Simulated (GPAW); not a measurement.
# MoS2 (2H monolayer): G0W0 with GPAW, start to end

How does a plane-wave GW calculation on MoS2 (2H monolayer) run from the first input to the gap?

Calculated with GPAW 26.7.0; PBE and many-body steps on it, plane waves.

**The experiments to reproduce.**

- Gap 2 eV: quasiparticle gap from STS, about 4 nm away from grain boundary; scanning tunnelling spectroscopy; 300 K; monolayer on HOPG (“Evolution of Metastable Defects and Its Effect on the Electronic Properties of MoS2 Films”, 2018, pmc:5928116).

- Gap 1.85 eV: optical gap, A exciton peak from PL; photoluminescence, 532 nm; monolayer (CVD-grown monolayer sheet) (“Enhanced Performance of a Monolayer MoS2/WSe2 Heterojunction as a Photoelectrochemical Cathode”, 2018, pmc:6199106).

- Gap 2.4 eV: quasiparticle gap of monolayer from STS; scanning tunnelling spectroscopy; monolayer (CVD-grown on highly oriented pyrolytic graphite, n-type, UHV) on HOPG (“Nanoscale redox mapping at the MoS2-liquid interface”, 2021, pmc:7910562).

- Gap 1.936 eV: optical gap, A exciton from PL extrapolated to 0 K; photoluminescence, Varshni extrapolation; 0 K; monolayer (encapsulated by h-BN and graphene) (“Spectroscopic studies of atomic defects and bandgap renormalization in semiconducting monolayer transition metal dichalcogenides”, 2019, arxiv:1910.14206).

- Gap 2.44 eV: quasiparticle gap onset from absorbance critical point analysis; optical absorbance, critical point analysis; 300 K; monolayer (exfoliated monolayer on SiO2/Si) on SiO2 (“Impact of intrinsic and extrinsic imperfections on the electronic and optical properties of MoS2”, 2019, arxiv:1905.01242).

This is a selection; 32 further reports are not listed.

## Step 1: The structure

The cell holds 3 atoms: 1 Mo and 2 S. Cell: a = 3.468 Å, b = 3.468 Å, c = 14.400 Å, α = 90.0°, β = 90.0°, γ = 120.0°. Vacuum lies along c.

The start is a generated structure, not a measured one.

## Step 2: Relaxation

This step: GPAW 26.7.0; DFT, PBE, plane waves, PAW.

A relaxation at this level of theory: leftover forces would pass straight into the levels.

The input, run.py:

```python
import json
import numpy as np
from gpaw.mpi import world
from ase import Atoms
from ase.constraints import FixSymmetry
from ase.filters import FrechetCellFilter
from ase.optimize import BFGS
from gpaw import GPAW, PW, FermiDirac

atoms = Atoms(['Mo', 'S', 'S'],
    cell=[[3.4681845800, 0.0000000000, 0.0000000000],
      [-1.7340922900, 3.0035359513, 0.0000000000],
      [0.0000000000, 0.0000000000, 14.4000000000]],
    scaled_positions=[[0.3333333333, 0.6666666667, 0.5000000000],
      [0.6666666667, 0.3333333333, 0.6175784361],
      [0.6666666667, 0.3333333333, 0.3824215639]],
    pbc=(True, True, False))
atoms.set_constraint(FixSymmetry(atoms))
atoms.calc = GPAW(mode=PW(550),
    xc='PBE',
    kpts={'size': (9, 9, 1), 'gamma': True},
    occupations=FermiDirac(0.02),
    convergence={'density': 1e-5},
    txt='relax.txt')
steps = []
opt = BFGS(FrechetCellFilter(atoms, mask=[1, 1, 0, 0, 0, 1]), logfile='bfgs.log')
opt.attach(lambda: steps.append([atoms.get_potential_energy(), atoms.cell[:], atoms.positions.copy(), atoms.get_forces()]))
converged = opt.run(fmax=0.03, steps=50)
res = {'converged': bool(converged), 'steps': steps, 'cell': atoms.cell[:], 'frac': atoms.get_scaled_positions()}

if world.rank == 0:
    with open('result.json', 'w') as f:
        json.dump(res, f, default=lambda x: x.tolist())
```

The run is started by

```console
> mpirun -n 16 gpaw python run.py
```

Numbers of over 12 decimals in the logs are rounded to 6 here.

The program printed:

```text
Step     Time          Energy          fmax
BFGS:    0       -20.894374        2.869919
BFGS:    1       -21.306794        2.502652
BFGS:    2       -21.980771        1.698406
[...]
BFGS:    7       -22.117769        0.085574
BFGS:    8       -22.118227        0.012023
```

The job ended after 26 s (16 MPI ranks of Arm Neoverse V2, shared host; peak memory 3 GiB; 6.4 min of CPU time).

Step by step:

```csv
step,energy less that of the first step (eV),largest force (eV/Å)
1,0.0000,2.7141
2,-0.4124,2.2397
3,-1.0864,1.6984
4,-1.1790,0.0816
5,-1.1942,0.3062
6,-1.2084,0.4046
7,-1.2192,0.2899
8,-1.2234,0.0856
9,-1.2239,0.0085
```

The atoms that moved most (Å):

```csv
atom,dx,dy,dz,length
S3,0.000,0.000,0.130,0.130
S2,0.000,0.000,-0.130,0.130
```

Final coordinates:

```cif
data_structure
_symmetry_space_group_name_H-M 'P 1'
_symmetry_Int_Tables_number 1
_cell_length_a 3.1826
_cell_length_b 3.1826
_cell_length_c 14.4000
_cell_angle_alpha 90.000
_cell_angle_beta 90.000
_cell_angle_gamma 120.000
_cell_volume 126.31
loop_
_atom_site_label
_atom_site_type_symbol
_atom_site_fract_x
_atom_site_fract_y
_atom_site_fract_z
_atom_site_occupancy
Mo1 Mo 0.33333 0.66667 0.50000 1
S2 S 0.66667 0.33333 0.60857 1
S3 S 0.66667 0.33333 0.39143 1
```

## Step 3: Ground state

The ground-state density comes first.

The input, run.py:

```python
import json
import numpy as np
from gpaw.mpi import world
from ase import Atoms
from gpaw import GPAW, PW, FermiDirac

atoms = Atoms(['Mo', 'S', 'S'],
    cell=[[3.1825805917, 0.0000000000, 0.0000000000],
      [-1.5912902959, 2.7561956420, 0.0000000000],
      [0.0000000000, 0.0000000000, 14.4000000000]],
    scaled_positions=[[0.3333333333, 0.6666666667, 0.5000000000],
      [0.6666666667, 0.3333333333, 0.6085687453],
      [0.6666666667, 0.3333333333, 0.3914312547]],
    pbc=(True, True, False))
calc = GPAW(mode=PW(450),
    xc='PBE',
    kpts={'size': (12, 12, 1), 'gamma': True},
    occupations=FermiDirac(0.001),
    nbands=-7,
    convergence={'density': 1e-6, 'bands': -3},
    maxiter=100,
    txt='gs.txt')
atoms.calc = calc
res = {'energy': atoms.get_potential_energy()}
kpts = calc.get_ibz_k_points()
res['kpts'] = kpts
res['eigenvalues'] = [calc.get_eigenvalues(kpt=k) for k in range(len(kpts))]
res['n_electrons'] = calc.get_number_of_electrons()
calc.write('gs.gpw')

if world.rank == 0:
    with open('result.json', 'w') as f:
        json.dump(res, f, default=lambda x: x.tolist())
```

The run is started by

```console
> mpirun -n 16 gpaw python run.py
```

The program printed:

```text
__  _  _
 | _ |_)|_||  |
 |__||  | ||/\| - 26.7.0

Input parameters:
  mode=PW(ecut=450.000000),
  convergence={'density': 1e-06, 'bands': -3},
  kpts=MonkhorstPack(size=(12, 12, 1), gamma=True),
  maxiter=100,
  nbands=-7,
  occupations=Occupations(name='fermi-dirac', width=0.001, fixmagmom=False),
  xc=XC(name='PBE')
  [... matrices ...]
Diagonalizing LCAO Hamiltonian
Converting LCAO to pw mode

           S

        Mo

           S

Atoms  # Å, Bohr magnetons
|   | symbol |         x |        y |        z |    initial magnetic moments |
| 0 |     Mo | -0.000000 | 1.837464 | 7.200000 | ( 0.0000,  0.0000,  0.0000) |
| 1 |      S |  1.591290 | 0.918732 | 8.763390 | ( 0.0000,  0.0000,  0.0000) |
| 2 |      S |  1.591290 | 0.918732 | 5.636610 | ( 0.0000,  0.0000,  0.0000) |

Unit cell  # Å
| periodic |         x |        y |         z |   lengths |     angles |
|      yes |  3.182581 | 0.000000 |  0.000000 |  3.182581 |  90.000000 |
|      yes | -1.591290 | 2.756196 |  0.000000 |  3.182581 |  90.000000 |
|       no |  0.000000 | 0.000000 | 14.400000 | 14.400000 | 120.000000 |

Number of symmetries: 12
Symmetry operations  # r_c * U_cc + t_c -> r_c
|    | kind |            matrix            |
|  0 |  σ   |  1, 1, 0,  0,-1, 0,  0, 0, 1 |
|  1 |  C2  |  1, 1, 0,  0,-1, 0,  0, 0,-1 |
|  2 |  E   |  1, 0, 0,  0, 1, 0,  0, 0, 1 |
|  3 |  σ   |  1, 0, 0,  0, 1, 0,  0, 0,-1 |
|  4 |  C3  |  0, 1, 0, -1,-1, 0,  0, 0, 1 |
|  5 |  S3  |  0, 1, 0, -1,-1, 0,  0, 0,-1 |
|  6 |  σ   |  0,-1, 0, -1, 0, 0,  0, 0, 1 |
|  7 |  C2  |  0,-1, 0, -1, 0, 0,  0, 0,-1 |
|  8 |  σ   | -1, 0, 0,  1, 1, 0,  0, 0, 1 |
|  9 |  C2  | -1, 0, 0,  1, 1, 0,  0, 0,-1 |
| 10 |  C3  | -1,-1, 0,  1, 0, 0,  0, 0, 1 |
| 11 |  S3  | -1,-1, 0,  1, 0, 0,  0, 0,-1 |

BZ-sampling:
  Number of BZ points: 144
  Number of IBZ points: 19

  Monkhorst-Pack size: [12, 12, 1]
  Monkhorst-Pack shift: [0.041667, 0.041667, 0.0]

K-points  # in reciprocal-cell coordinates
|     |                                coordinates |     weight |
|   0 | ( -0.00000000,  -0.00000000,   0.00000000) | 0.00694444 |
|   1 | (  0.08333333,  -0.00000000,   0.00000000) | 0.04166667 |
|   2 | (  0.16666667,  -0.08333333,   0.00000000) | 0.04166667 |
|   3 | (  0.16666667,  -0.00000000,   0.00000000) | 0.04166667 |
|   4 | (  0.25000000,  -0.08333333,   0.00000000) | 0.08333333 |
|   5 | (  0.25000000,  -0.00000000,   0.00000000) | 0.04166667 |
|   6 | (  0.33333333,  -0.16666667,   0.00000000) | 0.04166667 |
|   7 | (  0.33333333,  -0.08333333,   0.00000000) | 0.08333333 |
|   8 | (  0.33333333,  -0.00000000,   0.00000000) | 0.04166667 |
|   9 | (  0.33333333,   0.33333333,   0.00000000) | 0.01388889 |
| ... |                                            |            |
|  18 | (  0.50000000,   0.50000000,   0.00000000) | 0.02083333 |

Plane wave coefficients: 2797
Cutoff: 450.000000 eV

Spin-components: 1 (collinear spins)
Bands:           20
Projectors:      16
Spin-degeneracy: 2
Datatype:        complex128

  Storage: CPU
  Wave functions: 17_005_760 bytes (1_062_860 per core)
  Projectors: 19_556_624 bytes (1_222_289 per core)
  [... matrices ...]
Parallelization:
  kpt:    4
  domain: 4
  band:   1

Density:
  Valence electrons: 26.0
  Components: 1
  Grid points: [16 16 72]
  Charge: 0.0  # |e|

Potential:
  Grid points: [16 16 72]

species:
  Mo:
    name:    Molybdenum
    Z:       42.0
    valence: 14
    core:    28
    charge:  0.0  # [|e|]
    compensation charges:
      type: gauss
      rc: 0.38  # [Å]
      lmax: 2
    cutoffs:
      filter: 2.16  # [Å]
      core: 1.42  # [Å]
    projectors
    | kind |    occ | energy [eV] | rcut [Å] |
    |   4s |  2.000 |     -64.307 |    1.238 |
    |   5s |  1.000 |      -4.084 |    1.238 |
    |   4p |  6.000 |     -38.491 |    1.296 |
    |   5p |  0.000 |      -1.044 |    1.296 |
    |   4d |  5.000 |      -3.754 |    1.296 |
    |    d |        |      23.458 |    1.296 |

    Using partial waves for Mo as LCAO basis

  S:
    name:    Sulfur
    Z:       16.0
    valence: 6
    core:    10
    charge:  0.0  # [|e|]
    compensation charges:
      type: gauss
      rc: 0.24  # [Å]
      lmax: 2
    cutoffs:
      filter: 1.77  # [Å]
      core: 1.66  # [Å]
    projectors
    | kind |    occ | energy [eV] | rcut [Å] |
    |   3s |  2.000 |     -17.254 |    0.974 |
    |   3p |  4.000 |      -7.008 |    0.979 |
    |    s |        |       9.957 |    0.974 |
    |    p |        |      20.203 |    0.979 |
    |    d |        |       0.000 |    0.900 |

    Using partial waves for S as LCAO basis

Reference energy: -131849.312427  # eV

eigensolver:
  PPCG
  Converge bands: -3
  niter=2

density mixing:
  MSR1-Mixer
  Pratt-step length: 0.05
  Maximum mixing coefficient: 0.75
  Old densities: 10
  SVD Regularization: 0.005
  Good broyden scale: 1.0
  Trust region scale: 1.0
  Backstep threshold: 4.0
  History deletion threshold: 6.0
  Fourier metric: weight=20.0, sigma=0.015

occupation numbers:
  Fermi-Dirac:
    width: 0.0010  # eV

poisson solver:
  ecut: 3600.000000  # eV

xc functional:
  name: PBE with 2 nearest neighbor stencil

Initialization done in: 0.909 s

convergence criteria:
- Maximum integral of absolute [dens]ity change: 1e-06 electrons / valence electron
- Maximum [total energy] change in last 3 cyles: 0.0005 eV / valence electron
- Maximum integral of absolute [eigenst]ate change: 4e-08 eV^2 / valence electron
maximum number of iterations: 100

SCF iterations
|iter     |     time |      energy | eigst |  dens |
|iter:   1|  |  -23.776532 | +0.73 |       |
|iter:   2|  |  -23.221039 | -0.85 | -0.97 |
|iter:   3|  |  -22.118594 | -0.68 | -1.04 |
|iter:   4|  |  -22.101399 | -1.86 | -1.51 |
|iter:   5|  |  -22.103243 | -2.48 | -1.81 |
|iter:   6|  |  -22.101476c| -3.03 | -2.36 |
|iter:   7|  |  -22.101404c| -4.16 | -2.89 |
|iter:   8|  |  -22.101401c| -5.27 | -3.41 |
|iter:   9|  |  -22.101401c| -6.45 | -4.25 |
|iter:  10|  |  -22.101401c| -7.35 | -4.81 |
|iter:  11|  |  -22.101401c| -8.00c| -5.61 |
|iter:  12|  |  -22.101401c| -8.34c| -6.34c|

Converged in 12 steps
SCF loop duration: 2.202 s (0.183 s/step)
Energy contributions relative to reference atoms: (reference = -131849.312427)
  [... matrices ...]
Energy contributions:
  Kinetic:          -2.491067
  Coulomb:          -4.179138
  Zero:             -0.172463
  External:          0.000000
  Xc:              -15.258734
  Entropy:          -0.000000
  Spinorbit:         0.000000
  ----------------------------
  Free energy:     -22.101401
  Extrapolated:    -22.101401

dipole moment: (0.567734, -0.327780, 0.000004)  # |e|*Ang

Fermi level: 1.281
Eigenvalues  # (at kpt = [-0.000, -0.000, 0.000])
| band index |      eig [eV] | occ [0-2] |
|          0 |       -61.165 |     2.000 |
|        ... |               |           |
|          5 |       -13.021 |     2.000 |
|          6 |        -5.803 |     2.000 |
|          7 |        -2.818 |     2.000 |
|          8 |        -2.818 |     2.000 |
|          9 |        -2.006 |     2.000 |
|         10 |        -1.715 |     2.000 |
|         11 |        -1.715 |     2.000 |
|         12 |        -0.245 |     2.000 |
|         13 |         2.515 |     0.000 |
|         14 |         2.515 |     0.000 |
|         15 |         2.760 |     0.000 |
|         16 |         2.760 |     0.000 |
|         17 |         5.062 |     0.000 |
|         18 |         5.690 |     0.000 |
|         19 |         6.030 |     0.000 |

Gap: 1.655 eV
Transition (v -> c):
  (s=0, k=0, n=12, [-0.00, -0.00, 0.00]) -> (s=0, k=9, n=13, [0.33, 0.33, 0.00])
Direct/indirect transitions are different
Direct gap: 1.666 eV
Transition at: (s=0, k=9, n=12, [0.33, 0.33, 0.00])
vacuum-level: 5.709  # V
# Writing to gs.gpw (mode='')
  [... matrices ...]
```

The job ended after 5.2 s (16 MPI ranks; peak memory 2.3 GiB).

This step gave:

| Property | Result |
| --- | --- |
| total energy | -22.10 eV |
| gap | 1.655 eV |
| k of the valence top | 0, 0, 0 |
| k of the conduction bottom | 0.3333, 0.3333, 0 |
| least direct gap | 1.666 eV |

The gap is indirect, with the least direct gap 0.011 eV higher.

## Step 4: Bands along the symmetry lines

Levels along a band path, at the cheap level, show where the edges lie and whether the meshes to come will hold them.

The input, run.py:

```python
import json
import numpy as np
from gpaw.mpi import world
from gpaw import GPAW

path = [[0.000000, 0.000000, 0.000000],
    [0.062500, 0.000000, 0.000000],
    [0.125000, 0.000000, 0.000000],
    [0.187500, 0.000000, 0.000000],
    [0.250000, 0.000000, 0.000000],
    [0.312500, 0.000000, 0.000000],
    [0.375000, 0.000000, 0.000000],
    [0.437500, 0.000000, 0.000000],
    [0.500000, 0.000000, 0.000000],
    [0.479167, 0.041667, 0.000000],
    [0.458333, 0.083333, 0.000000],
    [0.437500, 0.125000, 0.000000],
    [0.416667, 0.166667, 0.000000],
    [0.395833, 0.208333, 0.000000],
    [0.375000, 0.250000, 0.000000],
    [0.354167, 0.291667, 0.000000],
    [0.333333, 0.333333, 0.000000],
    [0.291667, 0.291667, 0.000000],
    [0.250000, 0.250000, 0.000000],
    [0.208333, 0.208333, 0.000000],
    [0.166667, 0.166667, 0.000000],
    [0.125000, 0.125000, 0.000000],
    [0.083333, 0.083333, 0.000000],
    [0.041667, 0.041667, 0.000000],
    [0.000000, 0.000000, 0.000000]]
calc = GPAW('gs.gpw').fixed_density(kpts=path,
    symmetry='off',
    nbands=23,
    convergence={'bands': 19},
    txt='bands.txt')
res = {}
kpts = calc.get_ibz_k_points()
res['kpts'] = kpts
res['eigenvalues'] = [calc.get_eigenvalues(kpt=k) for k in range(len(kpts))]
res['n_electrons'] = calc.get_number_of_electrons()

if world.rank == 0:
    with open('result.json', 'w') as f:
        json.dump(res, f, default=lambda x: x.tolist())
```

The run is started by

```console
> mpirun -n 16 gpaw python run.py
```

The program printed:

```text
Diagonalizing LCAO Hamiltonian
Converting LCAO to pw mode
convergence criteria:
- Maximum integral of absolute [eigenst]ate change: 4e-08 eV^2 / valence electron
maximum number of iterations: 100

SCF iterations
|iter     |     time |      energy | eigst |  dens |
|iter:   1|  |             | +1.06 |       |
|iter:   2|  |             | +0.09 |       |
|iter:   3|  |             | -0.66 |       |
[...]
|iter:  10|  |             | -6.68 |       |
|iter:  11|  |             | -7.32 |       |
|iter:  12|  |             | -7.84c|       |
SCF steps: 12
  __  _  _
 | _ |_)|_||  |
 |__||  | ||/\| - 26.7.0

Input parameters:
  mode=PW(ecut=450.000000),
  convergence={'bands': 19},
  gpts=array([16, 16, 72]),
  kpts=KPoints(kpts=array([[0.      , 0.      , 0.      ],
         [0.0625  , 0.      , 0.      ],
         [0.125   , 0.      , 0.      ],
         [0.1875  , 0.      , 0.      ],
[...]
[0.479167, 0.041667, 0.      ],
         [0.458333, 0.083333, 0.      ],
[...]
[0.416667, 0.166667, 0.      ],
[...]
[0.25    , 0.25    , 0.      ],
[...]
[0.125   , 0.125   , 0.      ],
         [0.083333, 0.083333, 0.      ],
         [0.041667, 0.041667, 0.      ],
         [0.      , 0.      , 0.      ]])),
  maxiter=100,
  nbands=23,
  occupations=Occupations(name='fermi-dirac', width=0.001, fixmagmom=False),
  parallel={},
  symmetry=Symmetry(point_group=False, time_reversal=False),
  xc=XC(name='PBE')
  [... matrices ...]
timing:  # [seconds]
  Total: 0.041  # ━━━━━━━━━━━━━━━━━━━━━━━━━━━━━━━━━━━━━━━━━━━━━━━━━━━━━━━━━━━
```

Elapsed: 4.8 s, on 16 MPI ranks; peak memory 2.7 GiB.

Numbers from this step:

| Property | Result |
| --- | --- |
| gap | 1.655 eV |
| k of the valence top | 0, 0, 0 |
| k of the conduction bottom | 0.3333, 0.3333, 0 |
| least direct gap | 1.666 eV |

The gap is 1.655 eV, as in the run before at this level.

The electronic bands at the labelled points (eV, zero at the top of the highest filled band):

```csv
point,band 10,band 11,band 12,band 13,band 14,band 15,band 16,band 17
Γ,-1.76,-1.47,-1.47,0.00,2.76,2.76,3.00,3.00
halfway,-2.44,-1.76,-1.31,-0.71,2.16,2.35,2.89,3.76
M,-3.12,-1.85,-0.96,-0.62,2.22,2.73,3.85,4.29
halfway,-3.10,-2.33,-1.86,-0.31,2.11,3.01,3.49,4.37
K,-3.52,-2.86,-2.12,-0.01,1.65,3.05,3.51,4.83
halfway,-3.14,-1.95,-1.03,-0.77,1.93,2.46,2.66,4.15
Γ,-1.76,-1.47,-1.47,0.00,2.76,2.76,3.00,3.00
```

## Step 5: Empty states on the mesh, 12×12×1 mesh, 296 bands

The sums over transitions need many empty states on a uniform mesh; this step solves for them.

The input, run.py:

```python
import json
import numpy as np
from gpaw.mpi import world
from gpaw import GPAW

calc = GPAW('gs.gpw').fixed_density(kpts={'size': (12, 12, 1), 'gamma': True},
    parallel={'domain': 1, 'band': 1},
    txt='nscf.txt')
calc.diagonalize_full_hamiltonian(nbands=296)
calc.write('full.gpw', mode='all')
res = {}
kpts = calc.get_ibz_k_points()
res['kpts'] = kpts
res['eigenvalues'] = [calc.get_eigenvalues(kpt=k) for k in range(len(kpts))]
res['n_electrons'] = calc.get_number_of_electrons()

if world.rank == 0:
    with open('result.json', 'w') as f:
        json.dump(res, f, default=lambda x: x.tolist())
```

The run is started by

```console
> mpirun -n 16 gpaw python run.py
```

The program printed:

```text
Diagonalizing LCAO Hamiltonian
Converting LCAO to pw mode
convergence criteria:
- Maximum integral of absolute [eigenst]ate change: 4e-08 eV^2 / valence electron
maximum number of iterations: 100

SCF iterations
|iter     |     time |      energy | eigst |  dens |
|iter:   1|  |             | +0.59 |       |
|iter:   2|  |             | -0.81 |       |
|iter:   3|  |             | -1.89 |       |
[...]
|iter:   9|  |             | -6.10 |       |
|iter:  10|  |             | -6.82 |       |
|iter:  11|  |             | -7.43c|       |
SCF steps: 11
  __  _  _
 | _ |_)|_||  |
 |__||  | ||/\| - 26.7.0

Input parameters:
  mode=PW(ecut=450.000000),
  convergence={'density': 1e-06, 'bands': -3},
  gpts=array([16, 16, 72]),
  kpts=MonkhorstPack(size=(12, 12, 1), gamma=True),
  maxiter=100,
  nbands=20,
  occupations=Occupations(name='fermi-dirac', width=0.001, fixmagmom=False),
  parallel={'domain': 1, 'band': 1},
  xc=XC(name='PBE')
Matrix size: 2797x2797
# Writing to full.gpw (mode='all')
  [... matrices ...]

timing:  # [seconds]
  Total: 49.945  # ━━━━━━━━━━━━━━━━━━━━━━━━━━━━━━━━━━━━━━━━━━━━━━━━━━━━━━━━━━
```

Run time: 54 s. Hardware: 16 MPI ranks; peak memory 10 GiB; 14 min of CPU time.

Numbers from this step:

```
gap                                                           : 1.655 eV
k of the valence top                                          : 0, 0, 0
k of the conduction bottom                                    : 0.3333, 0.3333, 0
least direct gap                                              : 1.666 eV
k points computed                                             : 19
lowest point of the top converged band, above the valence top : 94.5214 eV
```

On this mesh the gap is 1.655 eV.

(Continued in part 2 of 2.)

[Paths, hosts, dates, memory and timing lines, banners, echoed tables and standing remarks are left out of the program output.]

[Logs are printed without paths, hosts, clocks, repeated set-up lines and the standing remarks that a program may print on its own settings, such as how far it seeks lower states.]

[Runs of the session that timed out or met a known fault of the program may be left out.]

[Hosts, paths, dates, database ids (printed as entryN), source tags and the programs' standing remarks are cut or masked in the printed files.]
